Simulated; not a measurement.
# The hydrogen interstitial H_i (bond centre, by O) in LaOF (P4/nmm) at charge +1, part 2 of 2

How does the lattice of LaOF (P4/nmm) respond to H_i (bond centre, by O) at charge +1, and which states lie at the filling edge? The model is a cell of 96 host atoms with 1 H put in.

Plane-wave PAW DFT, LDA; relaxation and single points of a defect supercell at fixed charge in a uniform background.

So far: The starting structure; Geometry, LDA.

### Step 3. Single point on the relaxed structure

Level of this step: plane-wave PAW DFT, LDA; single point of a charged defect supercell on the structure relaxed with LDA.

This run also reports how far each state near the gap is spread.

The input, qp1.point/input.yaml:

```yaml
crystal:
  checkpoint: "../qp1.relax_smeared.run"
  host: checkpoint
total_charge: 1
basis:
  ecutwfc: 420
  xc_grid: 2
hamiltonian:
  xc: lda
kpoints:
  mp_grid: { grid: [1, 1, 1] }
scf:
  occupations: { method: fermi_dirac, width: 0.01 }
  max_iter: 80
output:
  forces: true
  eigenvalues: true
  charged_corrections:
    epsilon: [3.78, 3.78, 3.33]
    static_epsilon: [17.99, 17.99, 12.96]
    defect_position: [0.4375, 0.5625, 0.303926]
  eigenstates: { localisation: true }
  populations: true
  band_densities: [{ bands: [v1, v1] }, { bands: [c1, c1] }]
  write_density: true
  write_potential: true
  volumetric_format: npy
  elf: true
checkpoint:
  write: "../qp1.point.run"
  compress: false
  write_wavefunctions: false
  write_every: 100000
```

The run is started by

```console
> dft run input.yaml --threads 4 --pin off --max-ram 7536MiB --backend cpu --events-out ev --progress --plain --runs-dir out
```

Numbers of over 12 decimals in the logs are rounded to 6 here.

The program printed:

```text
[...]
crystal.checkpoint: the structure is that of <dir>, a `relax` run, at its step 17: its result, under lda at a charge of 1 e; 97 atoms read, 0 with a starting moment; no density is read with it (checkpoint.read); crystal.structure_sha256 for this input is
La: projections on atomic orbitals take those of the free atom [Kr 4d10] 4f0 5s2 5p6 5d1 6s2, of charge +0.00 (hamiltonian.pseudopotentials.projection_atoms); the dataset's partial waves leave at most 1.9e-5 of an orbital's norm unspanned inside its sphere
[...]
Crystal: 97 atoms, lattice volume = 1463.191 Å³
Basis set: ecut = 420 eV, 28555 PW (Γ), exchange–correlation on 160×160×160 points (8 copies of the dense FFT grid, shifted against one another)
Bands: 481, of which v1, the nominal top of the filled ones, is band 384 counted from 1 (383 counted from 0)
Symmetry: 1 space group operations
[...]
k-points: 1
[...]
SCF iter   1: F=—  HF=-237837.912561 eV  |F-HF|=—  |Δ(HF+E_count)|=         —  Δρ=1.49e-2  dr2=2.95e0  ethr=1.77e-3  ⟨swp⟩=10.0  Hψ=2042  notcnv=0
[...]
SCF iter  10: F=-237837.205468 eV  HF=-237837.205468 eV  |F-HF|=2.21e-8  |Δ(HF+E_count)|=   1.04e-8  Δρ=1.77e-6  dr2=3.69e-8  ethr=1.30e-11  ⟨swp⟩=52.0  Hψ=5445  notcnv=0
SCF 1 converged in 10 iterations: F = -237837.205468 eV  dr2 = 3.69e-8
[...]
SCF converged after 10 iterations
Free energy (F): -237837.205468 eV
[...]
Internal energy: -237837.205468 eV  (E = F + TS)
E sigma→0 (E₀):  -237837.205468 eV
Fermi energy:    10.750294 eV
[...]
--- Forces (eV/Å), atoms counted from 1 ---
  atom   1  La    -0.00022770    -0.00109793     0.00076162
  atom   2  La     0.00018970    -0.00110911     0.00042334
  [... 1 atom left out ...]
  atom   4  La    -0.00048867    -0.00091541    -0.00046668
  [... 21 atoms left out ...]
  atom  26  La     0.00073550     0.00144652    -0.00158150
  [... 3 atoms left out ...]
  atom  30  O      0.00046345    -0.00001097     0.00015072
  [... 1 atom left out ...]
  atom  32  O      0.00057743     0.00009269    -0.00034132
  [... 16 atoms left out ...]
  atom  49  La     0.00134623     0.00054472     0.00102983
  [... 27 atoms left out ...]
  atom  77  O      0.00116544    -0.00195306    -0.00001092
  [... 1 atom left out ...]
  atom  79  O      0.00008094    -0.00019795     0.00000110
  [... 13 atoms left out ...]
  atom  93  F     -0.00122330     0.00061127     0.00039304
  [... 1 atom left out ...]
  atom  95  F      0.00009114    -0.00018543    -0.00012335
  [... 1 atom left out ...]
  atom  97  H     -0.00094456     0.00069601    -0.00012543
  max |Σ_I F_I| component: 1.76e-5 eV/Å
[...]
F Makov-Payne    = n/a  (the rows are of the electrons' constant alone; dft place-levels tells what screens the charge)
[...]
--- Band table (eV) ---
[...]
--- Löwdin populations: 97 sites ---
  site symbol       q [e]
     0     La     10.0626
     1     La     10.0414
  [... 1 atom left out ...]
     3     La     10.0278
  [... 21 atoms left out ...]
    25     La     10.0578
  [... 3 atoms left out ...]
    29      O      6.4685
  [... 1 atom left out ...]
    31      O      6.4826
  [... 16 atoms left out ...]
    48     La     10.0278
  [... 27 atoms left out ...]
    76      O      6.5525
  [... 1 atom left out ...]
    78      O      6.5630
  [... 13 atoms left out ...]
    92      F      7.3959
  [... 1 atom left out ...]
    94      F      7.4053
  [... 1 atom left out ...]
    96      H      0.6629
  spilling = 0.002096 (of n_electrons = 768.000000)
--- Band densities, each state counted as filled ---
  window                                       electrons  max residual (eV)  cut levels
  bands: [v1, v1]                               2.000000             2.0e-9           0
  bands: [c1, c1]                               2.000000             5.0e-4           0
```

It took 23 s on 4 threads of Intel Xeon Platinum 8488C (Sapphire Rapids), shared host; peak memory 2.3 GiB.

Reading the cycles: dr2 is the Hartree energy of the density residual (eV), the measure of convergence; HF is the Harris–Foulkes estimate of the energy, which meets the free energy F at convergence.

States next to the filling edge at the first k-point, on the run's own zero (eigenstates.tsv). The participation number counts the atoms that a state is spread over, of 97; bands count from 0.

```tsv
spin	band	energy (eV)	occupation	participation	largest share on	share
both	378	8.344	2.00	21.3	O8	0.08
both	379	8.367	2.00	23.4	O5	0.07
both	380	8.482	2.00	20.6	O17	0.08
both	381	8.491	2.00	22.7	O17	0.07
both	382	8.494	2.00	23.2	O42	0.07
both	383	8.507	2.00	22.8	O42	0.07
both	384	12.991	0.00	50.1	La26	0.06
both	385	13.007	0.00	58.8	La26	0.04
both	386	13.091	0.00	57.9	La26	0.04
both	387	13.135	0.00	56.5	La26	0.05
both	388	13.139	0.00	46.4	La75	0.07
```

Under LDA at the zone centre alone, the highest filled state is spread over 23 of 97 atoms, and the lowest empty one, 4.48 eV above it, is spread over 50 of 97 atoms.

Löwdin populations of the atoms near the centre, and their excess over far atoms of the same element, which can also hold differences between inequivalent host sites (the log counts sites from 0):

```tsv
atom	distance from the centre (Å)	electrons	excess
H97	1.03	0.663	-
O77	1.11	6.552	0.081
La26	1.43	10.058	-0.005
O79	2.12	6.563	0.091
O32	2.31	6.483	0.011
F95	2.43	7.405	0.011
La4	2.93	10.028	-0.035
O30	3.06	6.468	-0.003
```

Smooth density of the highest filled band in the ac plane at fractional y = 0.562, through the centre, with atoms of H within 0.45 Å of it.

Values in units of 1e-2 Å⁻³, 13 rows by 16 columns, each cell a mean:
```
0.0 0.0 0.0 0.0 0.0 0.0 0.1 0.0 0.0 0.0 0.0 0.0 0.0 0.1 0.1 0.0
0.0 0.0 0.0 0.0 0.0 0.2 0.3 0.0 0.1 0.0 0.0 0.1 0.1 0.2 0.4 0.0
0.0 0.0 0.0 0.4 1.0 0.2 0.0 0.2 0.5 0.1 0.1 1.4 1.5 0.1 0.0 0.1
0.1 0.0 0.1 1.3 2.6 0.4 0.0 0.3 0.3 0.0 0.2 1.5 1.4 0.1 0.0 0.0
0.0 0.2 0.3 0.1 0.2 0.1 0.0 0.1 0.1 0.1 0.3 0.0 0.0 0.0 0.0 0.0
0.0 0.1 0.2 0.0 0.0 0.0 0.0 0.0 0.0 0.1 0.1 0.0 0.0 0.0 0.0 0.0
0.0 0.0 0.0 0.0 0.0 0.0 0.0 0.0 0.0 0.0 0.0 0.0 0.0 0.0 0.0 0.0
0.0 0.0 0.0 0.0 0.0 0.0 0.0 0.0 0.0 0.0 0.0 0.0 0.0 0.0 0.0 0.0
0.0 0.0 0.0 0.0 0.0 0.0 0.0 0.0 0.0 0.0 0.0 0.0 0.0 0.0 0.0 0.0
0.0 0.0 0.0 0.1 0.3 0.1 0.0 0.0 0.0 0.0 0.0 0.2 0.2 0.0 0.0 0.0
0.0 0.0 0.0 0.0 0.1 0.0 0.0 0.0 0.0 0.0 0.0 0.0 0.0 0.0 0.0 0.0
0.0 0.0 0.0 0.0 0.0 0.0 0.0 0.0 0.0 0.0 0.0 0.0 0.0 0.0 0.0 0.0
0.0 0.0 0.0 0.0 0.0 0.0 0.0 0.0 0.0 0.0 0.0 0.0 0.0 0.0 0.0 0.0
```
Columns run along a (11.3 Å), rows up along c (11.4 Å). Atoms in or near the plane, at fractional coordinates: H at (0.50, 0.25).

Smooth density of the lowest empty band in the ac plane at fractional y = 0.562, through the centre, with atoms of H within 0.45 Å of it.

Values in units of 1e-2 Å⁻³, 13 rows by 16 columns, each cell a mean:
```
0.0 0.0 0.0 0.0 0.0 0.0 0.1 0.0 0.0 0.2 0.3 0.1 0.0 0.0 0.0 0.0
0.0 0.0 0.0 0.0 0.0 0.1 0.4 0.1 0.1 0.3 0.3 0.2 0.1 0.4 0.4 0.0
0.0 0.0 0.0 0.0 0.1 0.1 0.0 0.1 0.1 0.1 0.1 0.1 0.0 0.0 0.1 0.1
0.0 0.0 0.0 0.0 0.0 0.1 0.1 0.0 0.0 0.0 0.0 0.1 0.0 0.0 0.0 0.0
0.0 0.2 0.4 0.1 0.2 0.3 0.3 0.2 0.1 0.2 0.2 0.1 0.0 0.0 0.0 0.0
0.0 0.1 0.2 0.0 0.1 0.3 0.3 0.1 0.0 0.2 0.1 0.0 0.0 0.0 0.0 0.0
0.0 0.0 0.0 0.0 0.0 0.1 0.1 0.0 0.0 0.0 0.0 0.0 0.0 0.0 0.0 0.0
0.1 0.2 0.3 0.2 0.1 1.0 1.3 0.0 0.0 0.0 0.0 0.0 0.0 0.1 0.3 0.0
0.1 0.2 0.3 0.2 0.1 0.2 0.3 0.1 0.1 0.0 0.0 0.0 0.1 0.4 0.2 0.0
0.0 0.1 0.1 0.1 0.0 0.0 0.1 0.2 0.1 0.1 0.0 0.0 0.1 0.0 0.1 0.0
0.0 0.0 0.4 0.2 0.0 0.0 0.0 0.0 0.2 0.1 0.1 0.0 0.1 0.2 0.2 0.1
0.0 0.3 0.2 0.0 0.0 0.0 0.0 0.0 0.0 1.0 1.5 0.1 0.2 0.3 0.3 0.1
0.0 0.0 0.0 0.0 0.0 0.0 0.0 0.0 0.0 0.1 0.1 0.0 0.0 0.1 0.1 0.0
```
Columns run along a (11.3 Å), rows up along c (11.4 Å). Atoms in or near the plane, at fractional coordinates: H at (0.50, 0.25).

Valence density in the ac plane at fractional y = 0.562, through the centre, with atoms of H within 0.45 Å of it. It is the smooth field of the valence electrons, not physical close to the nuclei.

Ten even steps from '0' (0.0 e/Å³) to '9' (2.0 e/Å³), each cell a mean:
```
31000012311000123200000232100012
00000000011232110000000011122211
00000000013675200000000001366520
00000000014675310000000001467631
21000001222343222100000122244322
42100023431111244310001343111124
32222223321000133222222332100013
12356421100000011135542110000001
01477521000000000147763100000000
01245310000000000135542000000000
11111111100000011111111110000001
42000013420000134200001342000013
31000012211111133100001232100012
00000000113432110000000011123211
00000000025764100000000001366520
00000000124653100000000001467531
21000012222221123200000112244322
42100024531001379510001343111123
32222223320000257411112342100013
12356421100000011113443210000001
01477531000000000025764100000000
01345420000000000024653100000000
11111111110000011111221111000001
42100013420000134310001342100013
```
Columns run along a (11.3 Å), rows up along c (11.4 Å). Atoms in or near the plane, at fractional coordinates: H at (0.50, 0.25).

From the caveats of place-levels on the LDA run of this state at the zone centre alone, each cut to its opening words:

- charge +1: it parts from the run at its places by a charge that spreads by about 4 Å along one vector (2 Å or more is wide), by its potential at epsilon [3.78, 3.78, [...]
- charge +1: its only k-point is the zone centre, where a defect's energies can be off by tenths of an eV or more
- charge +1: its displacements don't fall off away from the defect: farther atoms stand 0.017 Å off the host's places

### Step 4. Summary of results

| Item | Value |
| --- | --- |
| charge | +1 |
| total moment | none, the run has no spin polarisation |
| energy gained in the first finished relaxation of this state as set up | 12.49 eV, from the start as set up |
| largest displacement from the places given at the start | 1.03 Å |
| neighbours of H97 | O 1.05, O 1.47, La 2.18, La 2.18, O 3.05, O 3.05, F 3.06, F 3.06 Å |
| highest filled state at the first k-point | spread over 23 of 97 atoms |
| lowest empty state at the first k-point | 4.48 eV above it, spread over 50 of 97 atoms |

What this shows: At charge +1 the cell relaxes by 12.49 eV from its start (a figure that depends in part on that start) in its first finished relaxation; after the last one (LDA) atoms stand up to 1.03 Å from the places given at the start; at the first k-point the highest filled state is spread over 23 of 97 atoms and the lowest empty one lies 4.48 eV above it. place-levels (LDA) holds charge +1 at 0 μB. The energy fell by 12.486 eV from the randomly displaced start; against the sites as typed, H97 ends farthest off, by 1.03 Å, once the mean shift is taken out. H97 ends 1.03 Å from where it was put, so the defect's name tells the start alone. Against a neutral run at the same places, place-levels reads the difference in charge as wide (4.00 Å where it is widest against the cell, wide from 1.96 Å); the carrier so read can be that of either run. What this leaves open: sampling at the zone centre alone can move energies of charged and open-shell states by tenths of an eV or more in cells of this size; LDA makes the gap too small and tends to spread out bound carriers; spin–orbit coupling, which can matter with heavy atoms, is left out.

[Logs are printed without paths, hosts, clocks, repeated set-up lines and the standing remarks that a program may print on its own settings, such as how far it seeks lower states.]

[Hosts, paths, dates, database ids (printed as entryN), source tags and the programs' standing remarks are cut or masked in the printed files.]

[A defect's name tells the site on which it was built; relaxed atoms can leave that site.]

[For some hosts the program warned that the k-mesh of the response run may be too coarse for force constants and the static dielectric constant; such warnings are not shown here.]
